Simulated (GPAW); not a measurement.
# Optical response of InAs

Aim: the dielectric function of InAs, and the optical constants that follow from it. The cell comes from an older database entry, whose edges can differ from later determinations, mostly by under a per cent.

Program: GPAW 26.7.0. Level of theory: DFT, PBE, plane-wave PAW (GPAW data sets), scalar-relativistic, RPA, optical limit. Results are calculated unless marked as measured.

The database entry behind the starting cell differs from later determinations by our own check (about 0.4 % short), so it need not match the best structure at ambient conditions.

### Step 1. The structure

The structure is cubic, space group F-43m (No. 216). Conventional cell: a = 6.036 Å, b = 6.036 Å, c = 6.036 Å, α = 90.00°, β = 90.00°, γ = 90.00°. Nearest to In lie 4 As at 2.61 Å. As has 4 In at 2.61 Å nearest. Farther neighbours are not listed.

### Step 2. Ground state

First the ground state: is it a metal or has it a gap?

This step: DFT, PBE, plane-wave PAW (GPAW data sets), scalar-relativistic, ground state (GPAW 26.7.0).

gs.py

```python
from ase import Atoms
from ase.dft.bandgap import bandgap
from gpaw import GPAW, PW, FermiDirac

atoms = Atoms(['In', 'As'],
              cell=[[0.000000000000, 3.018000000000, 3.018000000000],
                    [3.018000000000, 0.000000000000, 3.018000000000],
                    [3.018000000000, 3.018000000000, 0.000000000000]],
              scaled_positions=[[0.000000000000, 0.000000000000, 0.000000000000],
                                [0.750000000000, 0.750000000000, 0.750000000000]],
              pbc=[True, True, True])
atoms.calc = GPAW(mode=PW(500), xc='PBE', kpts={'size': (7, 7, 7), 'gamma': True},
                  occupations=FermiDirac(0.05), maxiter=150, txt='gs.txt')
print('energy (eV)', atoms.get_potential_energy())
print('Fermi level (eV)', atoms.calc.get_fermi_level())
print('valence electrons', atoms.calc.get_number_of_electrons())
print('gap (eV)', bandgap(atoms.calc, output=None)[0])
print('direct gap (eV)', bandgap(atoms.calc, direct=True, output=None)[0])
atoms.calc.write('gs.gpw')
```

On the command line:

```
OMP_NUM_THREADS=1 python gs.py
```

Numbers of over 12 decimals in the logs are rounded to 6 here.

Log:

```text
__  _  _
 | _ |_)|_||  |
 |__||  | ||/\| - 26.7.0

Versions:
  Python: 3.12.14
  ASE:    3.29.0
  Numpy:  2.5.5
  Scipy:  1.18.1
  Libxc:  7.0.0

Input parameters:
  mode=PW(ecut=500.0),
  kpts=MonkhorstPack(size=(7, 7, 7), gamma=True),
  maxiter=150,
  occupations=Occupations(name='fermi-dirac', width=0.05, fixmagmom=False),
  xc=XC(name='PBE')

Diagonalizing LCAO Hamiltonian
Converting LCAO to pw mode

                     As

       In

Atoms  # Å, Bohr magnetons
|   | symbol |        x |        y |        z |    initial magnetic moments |
| 0 |     In | 0.000000 | 0.000000 | 0.000000 | ( 0.0000,  0.0000,  0.0000) |
| 1 |     As | 4.527000 | 4.527000 | 4.527000 | ( 0.0000,  0.0000,  0.0000) |

Unit cell  # Å
| periodic |        x |        y |        z |  lengths |    angles |
|      yes | 0.000000 | 3.018000 | 3.018000 | 4.268097 | 60.000000 |
|      yes | 3.018000 | 0.000000 | 3.018000 | 4.268097 | 60.000000 |
|      yes | 3.018000 | 3.018000 | 0.000000 | 4.268097 | 60.000000 |

Number of symmetries: 24
Symmetry operations  # r_c * U_cc + t_c -> r_c
|    | kind |            matrix            |
|  0 |  E   |  1, 0, 0,  0, 1, 0,  0, 0, 1 |
|  1 |  σ   |  1, 0, 0,  0, 0, 1,  0, 1, 0 |
|  2 |  σ   |  1, 0,-1,  0, 1,-1,  0, 0,-1 |
|  3 |  C3  |  1, 0,-1,  0, 0,-1,  0, 1,-1 |
|  4 |  C3  |  1,-1, 0,  0,-1, 1,  0,-1, 0 |
|  5 |  σ   |  1,-1, 0,  0,-1, 0,  0,-1, 1 |
|  6 |  σ   |  0, 1, 0,  1, 0, 0,  0, 0, 1 |
|  7 |  C3  |  0, 1, 0,  0, 0, 1,  1, 0, 0 |
|  8 |  C2  |  0, 1,-1,  1, 0,-1,  0, 0,-1 |
|  9 |  S4  |  0, 1,-1,  0, 0,-1,  1, 0,-1 |
| 10 |  C3  |  0, 0, 1,  1, 0, 0,  0, 1, 0 |
| 11 |  σ   |  0, 0, 1,  0, 1, 0,  1, 0, 0 |
| 12 |  S4  |  0, 0,-1,  1, 0,-1,  0, 1,-1 |
| 13 |  C3  |  0, 0,-1,  0, 1,-1,  1, 0,-1 |
| 14 |  S4  |  0,-1, 1,  1,-1, 0,  0,-1, 0 |
| 15 |  C2  |  0,-1, 1,  0,-1, 0,  1,-1, 0 |
| 16 |  C3  |  0,-1, 0,  1,-1, 0,  0,-1, 1 |
| 17 |  S4  |  0,-1, 0,  0,-1, 1,  1,-1, 0 |
| 18 |  S4  | -1, 1, 0, -1, 0, 1, -1, 0, 0 |
| 19 |  C3  | -1, 1, 0, -1, 0, 0, -1, 0, 1 |
| 20 |  C3  | -1, 0, 1, -1, 1, 0, -1, 0, 0 |
| 21 |  S4  | -1, 0, 1, -1, 0, 0, -1, 1, 0 |
| 22 |  σ   | -1, 0, 0, -1, 1, 0, -1, 0, 1 |
| 23 |  C2  | -1, 0, 0, -1, 0, 1, -1, 1, 0 |

BZ-sampling:
  Number of BZ points: 343
  Number of IBZ points: 20

  Monkhorst-Pack size: [7, 7, 7]
  Monkhorst-Pack shift: [0, 0, 0]

K-points  # in reciprocal-cell coordinates
|     |                                coordinates |     weight |
|   0 | (  0.00000000,   0.00000000,   0.00000000) | 0.00291545 |
|   1 | (  0.14285714,   0.14285714,   0.00000000) | 0.01749271 |
|   2 | (  0.14285714,   0.14285714,   0.14285714) | 0.02332362 |
|   3 | (  0.28571429,   0.14285714,   0.14285714) | 0.03498542 |
|   4 | (  0.28571429,   0.28571429,   0.00000000) | 0.01749271 |
|   5 | (  0.28571429,   0.28571429,   0.14285714) | 0.06997085 |
|   6 | (  0.28571429,   0.28571429,   0.28571429) | 0.02332362 |
|   7 | (  0.42857143,  -0.28571429,  -0.28571429) | 0.03498542 |
|   8 | (  0.42857143,   0.28571429,  -0.42857143) | 0.13994169 |
|   9 | (  0.42857143,   0.28571429,  -0.28571429) | 0.06997085 |
| ... |                                            |            |
|  19 | (  0.42857143,   0.42857143,   0.42857143) | 0.02332362 |

Plane wave coefficients: 1416
Cutoff: 500.0 eV

Spin-components: 1 (collinear spins)
Bands:           13
Projectors:      11
Spin-degeneracy: 2
Datatype:        complex128

Parallelization:
  kpt:    1
  domain: 1
  band:   1

Density:
  Valence electrons: 18.0
  Components: 1
  Grid points: [24 24 24]
  Charge: 0.0  # |e|

Potential:
  Grid points: [24 24 24]

species:
  In:
    name:    Indium
    id:
    Z:       49.0
    valence: 13
    core:    36
    charge:  0.0  # [|e|]
    compensation charges:
      type: gauss
      rc: 0.36  # [Å]
      lmax: 2
    cutoffs:
      filter: 2.09  # [Å]
      core: 2.48  # [Å]
    projectors
    | kind |    occ | energy [eV] | rcut [Å] |
    |   5s |  2.000 |      -8.203 |    1.185 |
    |   5p |  1.000 |      -2.521 |    1.244 |
    |   4d | 10.000 |     -18.629 |    1.148 |
    |    s |        |      19.008 |    1.185 |
    |    p |        |      24.691 |    1.244 |
    |    d |        |       8.583 |    1.148 |

    Using partial waves for In as LCAO basis

  As:
    name:    Arsenic
    id:
    Z:       33.0
    valence: 5
    core:    28
    charge:  0.0  # [|e|]
    compensation charges:
      type: gauss
      rc: 0.33  # [Å]
      lmax: 2
    cutoffs:
      filter: 1.87  # [Å]
      core: 2.96  # [Å]
    projectors
    | kind |    occ | energy [eV] | rcut [Å] |
    |   4s |  2.000 |     -14.487 |    1.058 |
    |   4p |  3.000 |      -5.196 |    1.058 |
    |    s |        |      12.725 |    1.058 |
    |    p |        |      22.016 |    1.058 |
    |    d |        |       0.000 |    1.058 |

    Using partial waves for As as LCAO basis

Reference energy: -221478.393260  # eV

eigensolver:
  PPCG
  Converge bands: occupied
  niter=2

density mixing:
  MSR1-Mixer
  Pratt-step length: 0.05
  Maximum mixing coefficient: 0.75
  Old densities: 10
  SVD Regularization: 0.005
  Good broyden scale: 1.0
  Trust region scale: 1.0
  Backstep threshold: 4.0
  History deletion threshold: 6.0
  Fourier metric: weight=20.0, sigma=0.015

occupation numbers:
  Fermi-Dirac:
    width: 0.0500  # eV

poisson solver:
  ecut: 4000.0  # eV

xc functional:
  name: PBE with 2 nearest neighbor stencil

convergence criteria:
- Maximum [total energy] change in last 3 cyles: 0.0005 eV / valence electron
- Maximum integral of absolute [dens]ity change: 0.0001 electrons / valence electron
- Maximum integral of absolute [eigenst]ate change: 4e-08 eV^2 / valence electron
maximum number of iterations: 150

SCF iterations
|iter     |      energy | eigst |  dens |
|iter:   1||   -8.100068 | -0.39 |       |
|iter:   2||   -8.055524 | -2.31 | -1.17 |
|iter:   3||   -7.883695 | -1.77 | -1.21 |
|iter:   4||   -7.884209 | -3.16 | -1.78 |
|iter:   5||   -7.884327c| -3.90 | -2.31 |
|iter:   6||   -7.884375c| -5.16 | -3.01 |
|iter:   7||   -7.884379c| -6.26 | -3.52 |
|iter:   8||   -7.884379c| -7.39 | -4.39c|
|iter:   9||   -7.884379c| -7.89c| -5.25c|

Converged in 9 steps
SCF loop duration: 5.572 s (0.619 s/step)
Energy contributions relative to reference atoms: (reference = -221478.393260)

Energy contributions:
  Kinetic:          27.128917
  Coulomb:         -24.851143
  Zero:              0.162544
  External:          0.000000
  Xc:              -10.324355
  Entropy:          -0.000683
  Spinorbit:         0.000000
  ----------------------------
  Free energy:      -7.884720
  Extrapolated:     -7.884379

dipole moment: (-17.116733, -17.116733, -17.116733)  # |e|*Ang

Fermi level: 4.946
Eigenvalues  # (at kpt = [0.000, 0.000, 0.000])
| band index |      eig [eV] | occ [0-2] |
|          0 |        -9.406 |     2.000 |
|        ... |               |           |
|          2 |        -9.406 |     2.000 |
|          3 |        -9.277 |     2.000 |
|          4 |        -9.277 |     2.000 |
|          5 |        -6.990 |     2.000 |
|          6 |         4.744 |     1.966 |
|          7 |         4.906 |     1.383 |
|          8 |         4.906 |     1.383 |
|          9 |         4.906 |     1.383 |
|         10 |         8.797 |     0.000 |
|         11 |         8.797 |     0.000 |
|         12 |         8.797 |     0.000 |

No gap
No difference between direct/indirect transitions

--- standard output ---
energy (eV) -7.884379
Fermi level (eV) 4.946205
valence electrons 18.0
gap (eV) 0.0
direct gap (eV) 0.0
```

Elapsed: 6.8 s, on 1 thread of Arm Neoverse V2, shared host; peak memory 0.15 GiB.

Numbers from this step:

| Item | Value |
| --- | --- |
| energy | -7.884 eV |
| Fermi energy | 4.946 eV |
| electrons | 18 |

There are states at the Fermi level within the smearing, so the occupations stay smeared and the carriers get a Drude term.

### Step 3. Bands for the response

The response needs many more empty bands than the density does.

This step: DFT, PBE, plane-wave PAW (GPAW data sets), scalar-relativistic, bands at fixed density (GPAW 26.7.0).

nscf.py

```python
from ase.dft.bandgap import bandgap
from gpaw import GPAW, FermiDirac

calc = GPAW('gs.gpw').fixed_density(kpts={'size': (10, 10, 10), 'gamma': True}, nbands=43, convergence={'bands': 37},
                                    occupations=FermiDirac(0.05), txt='nscf.txt')
print('gap (eV)', bandgap(calc, output=None)[0])
print('direct gap (eV)', bandgap(calc, direct=True, output=None)[0])
print('top band over the Fermi level (eV)', min(calc.get_eigenvalues(kpt=k)[36] for k in range(len(calc.get_ibz_k_points()))) - calc.get_fermi_level())
calc.write('full.gpw', mode='all')
```

On the command line:

```
OMP_NUM_THREADS=1 python nscf.py
```

Log:

```text
Diagonalizing LCAO Hamiltonian
Converting LCAO to pw mode
convergence criteria:
- Maximum integral of absolute [eigenst]ate change: 4e-08 eV^2 / valence electron
maximum number of iterations: 150

SCF iterations
|iter     |      energy | eigst |  dens |
|iter:   1||             | +3.63 |       |
|iter:   2||             | +2.15 |       |
|iter:   3||             | +1.21 |       |
|iter:   4||             | +0.21 |       |
|iter:   5||             | -0.66 |       |
|iter:   6||             | -1.46 |       |
|iter:   7||             | -2.23 |       |
|iter:   8||             | -2.93 |       |
|iter:   9||             | -3.66 |       |
|iter:  10||             | -4.33 |       |
|iter:  11||             | -5.01 |       |
|iter:  12||             | -5.65 |       |
|iter:  13||             | -6.22 |       |
|iter:  14||             | -6.77 |       |
|iter:  15||             | -7.24 |       |
|iter:  16||             | -7.68c|       |
SCF steps: 16
  __  _  _
 | _ |_)|_||  |
 |__||  | ||/\| - 26.7.0

Versions:
  Python: 3.12.14
  ASE:    3.29.0
  Numpy:  2.5.5
  Scipy:  1.18.1
  Libxc:  7.0.0

Input parameters:
  mode=PW(ecut=500.0),
  convergence={'bands': 37},
  gpts=array([24, 24, 24]),
  kpts=MonkhorstPack(size=(10, 10, 10), gamma=True),
  maxiter=150,
  nbands=43,
  occupations=Occupations(name='fermi-dirac', width=0.05, fixmagmom=False),
  parallel={},
  xc=XC(name='PBE')

--- standard output ---
gap (eV) 0.0
direct gap (eV) 0.0
top band over the Fermi level (eV) 30.175315
```

Wall time 67 s (1 thread); peak memory 0.21 GiB.

[end of part 1 of 2]

[Machine, clock and banner lines and Python warnings are left out of the logs.]

[Logs are printed without paths, hosts, clocks, repeated set-up lines and the standing remarks that a program may print on its own settings, such as how far it seeks lower states.]

[Hosts, paths, dates, database ids (printed as entryN), source tags and the programs' standing remarks are cut or masked in the printed files.]
